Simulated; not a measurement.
# Charge state +1 of Na_i (void) in SiC (P6_3mc), part 2 of 2

Aim: the structure, spin and electronic states of Na_i (void) in SiC (P6_3mc) with charge +1. The model is a cell of 108 host atoms with 1 Na put in.

Plane-wave PAW DFT, r2SCAN; relaxation and single points of a defect supercell at fixed charge in a uniform background.

So far: Starting point; Relaxing the atoms, r2SCAN.

**3. Single point**

Level of this step: plane-wave PAW DFT, r2SCAN; single point of a charged defect supercell on the structure relaxed with r2SCAN; PAW set soft_1.

Defect states can disperse in a cell of this size, so the energy is taken again at a 2×2×2 shifted mesh, on the relaxed structure. This run also reports how far each state near the gap is spread.

The sampling is now a 2×2×2 shifted mesh.

Input file qp1.point/input.yaml:

```yaml
crystal:
  checkpoint: "../qp1.relax.run"
  host: checkpoint
total_charge: 1
basis:
  ecutwfc: 500
  xc_grid: 2
hamiltonian:
  xc: r2scan
  pseudopotentials: { kind: paw, paw: { folder: soft_1 } }
kpoints:
  mp_grid: { grid: [2, 2, 2], shift: [0.5, 0.5, 0.5] }
scf:
  occupations: { method: fermi_dirac, width: 0.01 }
  max_iter: 60
output:
  forces: true
  eigenvalues: true
  charged_corrections:
    epsilon: [7.09, 7.09, 7.35]
    static_epsilon: [10.43, 10.43, 10.95]
    defect_position: [0.111111, 0.222222, 0.437048]
  eigenstates: { localisation: true }
  populations: true
  band_densities: [{ bands: [v1, v1] }, { bands: [c1, c1] }]
  write_density: true
  write_potential: true
  volumetric_format: npy
checkpoint:
  read: "../qp1.relax.run"
  write: "../qp1.point.run"
  compress: false
  write_wavefunctions: false
  write_every: 100000
```

Started as:

```bash
dft run input.yaml --threads 4 --pin off --max-ram 15073MiB --backend cpu --events-out ev --progress --plain --runs-dir out
```

Numbers of over 12 decimals in the logs are rounded to 6 here.

The log of the run:

```text
[...]
crystal.checkpoint: the structure is that of <dir>, a `relax` run, at its step 6: its result, under r2scan at a charge of 1 e; 109 atoms read, 0 with a starting moment; crystal.structure_sha256 for this input is
[...]
Crystal: 109 atoms, lattice volume = 1116.095 Å³
Basis set: ecut = 500 eV, 28399 PW (Γ), exchange–correlation on 144×144×240 points (8 copies of the dense FFT grid, shifted against one another)
Bands: 329, of which v1, the nominal top of the filled ones, is band 220 counted from 1 (219 counted from 0)
Symmetry: 1 space group operations
[...]
k-points: 4 of 8 (time reversal used)
[...]
SCF iter   6: F=-49625.779287 eV  HF=-49625.779287 eV  |F-HF|=8.27e-9  |Δ(HF+E_count)|=   3.56e-8  Δρ=1.95e-6  dr2=4.14e-8  dr2_τ=4.75e-9  ethr=2.27e-11  ⟨swp⟩=15.8  Hψ=10295  notcnv=0
SCF 1 converged in 6 iterations: F = -49625.779287 eV  dr2 = 4.14e-8
[...]
SCF converged after 6 iterations
Free energy (F): -49625.779287 eV
[...]
Internal energy: -49625.779287 eV  (E = F + TS)
E sigma→0 (E₀):  -49625.779287 eV
Fermi energy:    10.807018 eV
[...]
--- Forces (eV/Å), atoms counted from 1 ---
  atom   1  Si     0.04346113    -0.02219500     0.03420387
  atom   2  Si    -0.01761893     0.01319206     0.01846800
  [... 2 atoms left out ...]
  atom   5  Si     0.05607481     0.02607402     0.01828720
  [... 2 atoms left out ...]
  atom   8  C      0.08043735     0.02830464    -0.01726533
  [... 2 atoms left out ...]
  atom  11  C     -0.00829598     0.00297724    -0.00760574
  [... 5 atoms left out ...]
  atom  17  Si     0.03839276    -0.02460257     0.00172329
  [... 2 atoms left out ...]
  atom  20  C      0.02578508    -0.01678341    -0.03554905
  [... 2 atoms left out ...]
  atom  23  C     -0.02140325     0.01047857    -0.01746703
  [... 29 atoms left out ...]
  atom  53  Si     0.00505044    -0.06413346     0.01670528
  [... 2 atoms left out ...]
  atom  56  C      0.01890968    -0.08264115    -0.01780282
  [... 26 atoms left out ...]
  atom  83  C     -0.02488672     0.01194560    -0.01538986
  [... 25 atoms left out ...]
  atom 109  Na     0.02040451    -0.01293096     0.00580060
  max |Σ_I F_I| component: 5.81e-2 eV/Å
[...]
F Makov-Payne    = n/a  (the rows are of the electrons' constant alone; dft place-levels tells what screens the charge)
[...]
--- Band table (eV) ---
[...]
[... further k-points left out ...]
--- Löwdin populations: 109 sites ---
  site symbol       q [e]
     0     Si      2.9254
     1     Si      2.9891
  [... 2 atoms left out ...]
     4     Si      3.0226
  [... 2 atoms left out ...]
     7      C      4.9886
  [... 2 atoms left out ...]
    10      C      4.9708
  [... 5 atoms left out ...]
    16     Si      3.0221
  [... 2 atoms left out ...]
    19      C      4.9886
  [... 2 atoms left out ...]
    22      C      4.9717
  [... 29 atoms left out ...]
    52     Si      3.0226
  [... 2 atoms left out ...]
    55      C      4.9886
  [... 26 atoms left out ...]
    82      C      4.9718
  [... 25 atoms left out ...]
   108     Na      8.1465
  spilling = 0.009982 (of n_electrons = 440.000000)
--- Band densities, each state counted as filled ---
  window                                       electrons  max residual (eV)  cut levels
  bands: [v1, v1]                               2.000000             2.5e-9           0
  bands: [c1, c1]                               2.000000             2.8e-4           0
```

Run time: 3.5 min. Hardware: 4 threads of Arm Neoverse V1, shared host; peak memory 8.1 GiB; 14 min of CPU time.

Under r2SCAN at a 2×2×2 shifted mesh the largest force component on this structure is 0.08 eV/Å.

From eigenstates.tsv, first k-point; energies on the run's zero. The participation number counts the atoms that a state is spread over, of 109; bands count from 0.

| spin | band | energy (eV) | occupation | participation | largest share on | share |
| --- | --- | --- | --- | --- | --- | --- |
| both | 214 | 8.799 | 2.00 | 65.8 | C48 | 0.03 |
| both | 215 | 8.895 | 2.00 | 69.9 | C104 | 0.03 |
| both | 216 | 9.036 | 2.00 | 81.4 | C45 | 0.02 |
| both | 217 | 9.051 | 2.00 | 80.1 | C72 | 0.02 |
| both | 218 | 9.142 | 2.00 | 70.7 | C19 | 0.03 |
| both | 219 | 9.270 | 2.00 | 79.2 | C96 | 0.02 |
| both | 220 | 12.313 | 0.00 | 86.5 | Si53 | 0.02 |
| both | 221 | 12.368 | 0.00 | 100.8 | Si87 | 0.02 |
| both | 222 | 12.598 | 0.00 | 89.6 | Si4 | 0.02 |
| both | 223 | 12.637 | 0.00 | 96.6 | Si16 | 0.02 |
| both | 224 | 12.914 | 0.00 | 103.9 | Si89 | 0.01 |

Under r2SCAN at the first k-point of a 2×2×2 shifted mesh, the highest filled state is spread over 79 of 109 atoms, and the lowest empty one, 3.04 eV above it, is spread over 87 of 109 atoms.

Löwdin populations of the atoms near the centre, and their excess over far atoms of the same element, which can also hold differences between inequivalent host sites (the log counts sites from 0):

| atom | distance from the centre (Å) | electrons | excess |
| --- | --- | --- | --- |
| Na109 | 0.02 | 8.146 | - |
| C8 | 2.07 | 4.989 | 0.015 |
| C56 | 2.07 | 4.989 | 0.015 |
| C20 | 2.08 | 4.989 | 0.015 |
| Si5 | 2.19 | 3.023 | 0.089 |
| Si53 | 2.19 | 3.023 | 0.089 |
| Si17 | 2.19 | 3.022 | 0.088 |
| C11 | 2.38 | 4.971 | -0.003 |

Smooth density of the highest filled band in the ac plane at fractional y = 0.222, through the centre, with atoms of Si and C and Na within 0.45 Å of it.

Values in units of 1e-2 Å⁻³, 13 rows by 16 columns, each cell a mean:
```
0.1 0.1 0.0 0.1 0.1 0.1 0.1 0.1 0.0 0.1 0.1 0.1 0.1 0.0 0.1 0.1
0.2 0.1 0.1 0.4 0.5 0.3 0.1 0.0 0.3 0.5 0.4 0.1 0.0 0.2 0.5 0.5
0.1 0.2 0.2 0.1 0.1 0.1 0.2 0.2 0.1 0.1 0.1 0.1 0.2 0.1 0.2 0.1
0.3 1.0 0.7 0.2 0.0 0.2 0.7 0.8 0.3 0.0 0.1 0.5 0.9 0.5 0.1 0.0
0.1 0.2 0.4 0.2 0.0 0.1 0.1 0.3 0.2 0.1 0.0 0.1 0.3 0.3 0.1 0.0
0.1 0.0 0.0 0.0 0.1 0.1 0.0 0.0 0.0 0.1 0.1 0.0 0.0 0.0 0.1 0.2
0.1 0.0 0.0 0.0 0.1 0.1 0.0 0.0 0.0 0.1 0.1 0.0 0.0 0.0 0.0 0.1
0.0 0.0 0.0 0.1 0.1 0.1 0.0 0.0 0.0 0.1 0.1 0.0 0.0 0.0 0.1 0.1
0.0 0.0 0.0 0.1 0.2 0.1 0.0 0.0 0.1 0.2 0.1 0.0 0.0 0.0 0.2 0.2
0.1 0.0 0.0 0.0 0.1 0.1 0.0 0.0 0.0 0.1 0.1 0.1 0.0 0.0 0.0 0.1
0.2 0.1 0.1 0.2 0.3 0.3 0.1 0.0 0.2 0.3 0.3 0.2 0.0 0.1 0.2 0.3
0.1 0.3 0.5 0.2 0.0 0.0 0.2 0.5 0.2 0.1 0.0 0.1 0.5 0.4 0.1 0.0
0.5 1.2 1.1 0.4 0.1 0.3 1.1 1.2 0.7 0.1 0.2 0.8 1.3 0.9 0.3 0.1
```
Columns run along a (9.2 Å), rows up along c (15.1 Å). Atoms in or near the plane, at fractional coordinates: Si at (0.11, 0.83), Si at (0.11, 0.17), C at (0.11, 0.71), C at (0.11, 0.04), Si at (0.45, 0.83), Si at (0.45, 0.17), C at (0.45, 0.71), C at (0.45, 0.04), Si at (0.78, 0.83), Si at (0.78, 0.17), C at (0.78, 0.71), C at (0.78, 0.04), Na at (0.11, 0.44).

Smooth density of the lowest empty band in the ac plane at fractional y = 0.222, through the centre, with atoms of Si and C and Na within 0.45 Å of it.

Ten steps, logarithmic in the rise over the least value, from '_' (0.10 × 1e-3 Å⁻³) to '@' (9.99 × 1e-3 Å⁻³), each cell a mean:
```
++--....----======--::::--==++****++==....--==++****
++====--::....--==++++++++++++++++======++++++++++++
====++====--....--==**##**++==::::--==++****++==::::
====----======------======++++==============++======
****====++++++====++==--++######******++--++********
****==++****++++====++++**########**++++++********##
**########**++==--**%%%%%%##******++==**##%%##++++**
######**++**##%%####%%%%##++==**########%%%%**++**##
##**++::==##@@@@@@%%**++--==**%%%%%%##++====**##%%%%
**++::__--**%%%%%%##++--__::++######++--__::==**####
**++----==++****++******++==++****++++++++++====++**
**++==++**####****%%@@@@%%%%##**++**##%%%%%%%%##++**
++========++++++##@@@@@@@@@@%%**==##%%@@@@@@@@%%**++
==::++++::__..--++**########**++++**##########**++++
::______..::::::::::------------==--------------==--
======------======++++++++++++====++======++++++====
++++++++====--==++**########**++==****########**++++
==++****++==--::==**##%%%%##++--..==**######**++::::
++******++==--..--++##%%##**==------++**####++==::--
==++======++++++++++++++==----====++++========------
====----++********##**====++++++++****++--==++++++==
------::--++++++++++==--------====++++==::--======--
--++**++++--::::::--******++--__..::----++**++--....
==++******++==--::==**####**++++++==--==**##**++++++
```
Columns run along a (9.2 Å), rows up along c (15.1 Å). Atoms in or near the plane, at fractional coordinates: Si at (0.11, 0.83), Si at (0.11, 0.17), C at (0.11, 0.71), C at (0.11, 0.04), Si at (0.45, 0.83), Si at (0.45, 0.17), C at (0.45, 0.71), C at (0.45, 0.04), Si at (0.78, 0.83), Si at (0.78, 0.17), C at (0.78, 0.71), C at (0.78, 0.04), Na at (0.11, 0.44).

Electrostatic potential energy in the ac plane at fractional y = 0.222, through the centre, with atoms of Si and C and Na within 0.45 Å of it. With pseudopotentials it is smooth inside the atoms' cores, unlike the true potential.

Values in eV, 13 rows by 16 columns, each cell a mean:
```
 10  11  11   9   6   8  11  11  10   7   7  10  11  11   8   6
  3  -9  -9   5   9   7  -7 -10  -1   9   9  -2 -10  -7   8   9
  0 -12 -12   2  11   6 -11 -11  -5  10   9  -7 -11 -11   7  11
  6 -21 -19   7   8   8 -12 -24   0   9   9  -2 -24 -10   9   8
  8   4   4   7   1   6   6   2   7   3   4   8   2   6   5   2
 11  13  13  11   8   9  12  13  12   8   9  12  13  12   9   8
  6  -4  -2   6   4   6  10  11   9   2   2   9  11  10   5   4
  3 -21 -19   5   9  11  12  13  12   9   9  12  13  12  11   9
  8  10  10   7   2   5  11  12   9   1   3   9  12  10   4   2
 10   9   9  10   9  10   9   9  10  10  10  10   9   9  10   9
 -3 -15 -16   0   9   4 -15 -13  -9   8   8 -11 -13 -15   6   9
  6 -10  -9   7  12   9  -5 -12   2  11  11   0 -12  -4  10  12
  4 -23 -21   5   4   6 -14 -26  -1   5   5  -4 -27 -11   6   4
```
Columns run along a (9.2 Å; values clipped at the 3rd and 97th percentile), rows up along c (15.1 Å). Atoms in or near the plane, at fractional coordinates: Si at (0.11, 0.83), Si at (0.11, 0.17), C at (0.11, 0.71), C at (0.11, 0.04), Si at (0.45, 0.83), Si at (0.45, 0.17), C at (0.45, 0.71), C at (0.45, 0.04), Si at (0.78, 0.83), Si at (0.78, 0.17), C at (0.78, 0.71), C at (0.78, 0.04), Na at (0.11, 0.44).

From the caveats of place-levels on the r2SCAN run of this state at a 2×2×2 shifted mesh, each cut to its opening words:

- charge +1: how wide its charge is, is not read beside other atoms or cores, and a band state would take no correction

**4. Outcome**

```
charge                                                                 : +1
total moment                                                           : none, the run has no spin polarisation
energy gained in the first finished relaxation of this state as set up : 6.67 eV, from the start as set up
largest displacement from the places given at the start                : 0.18 Å
neighbours of Na109                                                    : C 2.08, C 2.08, C 2.08, Si 2.18, Si 2.18, Si 2.18 Å
highest filled state at the first k-point                              : spread over 79 of 109 atoms
lowest empty state at the first k-point                                : 3.04 eV above it, spread over 87 of 109 atoms
```

**Reading.** At charge +1 the cell relaxes by 6.67 eV from its start (a figure that depends in part on that start) in its first finished relaxation; after the last one (r2SCAN) atoms stand up to 0.18 Å from the places given at the start; at the first k-point the highest filled state is spread over 79 of 109 atoms and the lowest empty one lies 3.04 eV above it. place-levels (r2SCAN) holds charge +1 at 0 μB, and puts (+1/0) at 2.41 eV (with band filling) above the valence top, with a gap of 2.37 eV. The energy fell by 6.669 eV from the randomly displaced start; against the sites as typed, Si17 ends farthest off, by 0.18 Å, once the mean shift is taken out. Against a neutral run at the same places, place-levels reads the difference in charge as wide (3.79 Å where it is widest against the cell, wide from 1.39 Å); the carrier so read can be that of either run. What this leaves open: r2SCAN makes the gap too small and tends to spread out bound carriers.

[Logs are printed without paths, hosts, clocks, repeated set-up lines and the standing remarks that a program may print on its own settings, such as how far it seeks lower states.]

[Hosts, paths, dates, database ids (printed as entryN), source tags and the programs' standing remarks are cut or masked in the printed files.]

[A defect's name tells the site on which it was built; relaxed atoms can leave that site.]

[For some hosts the program warned that the k-mesh of the response run may be too coarse for force constants and the static dielectric constant; such warnings are not shown here.]
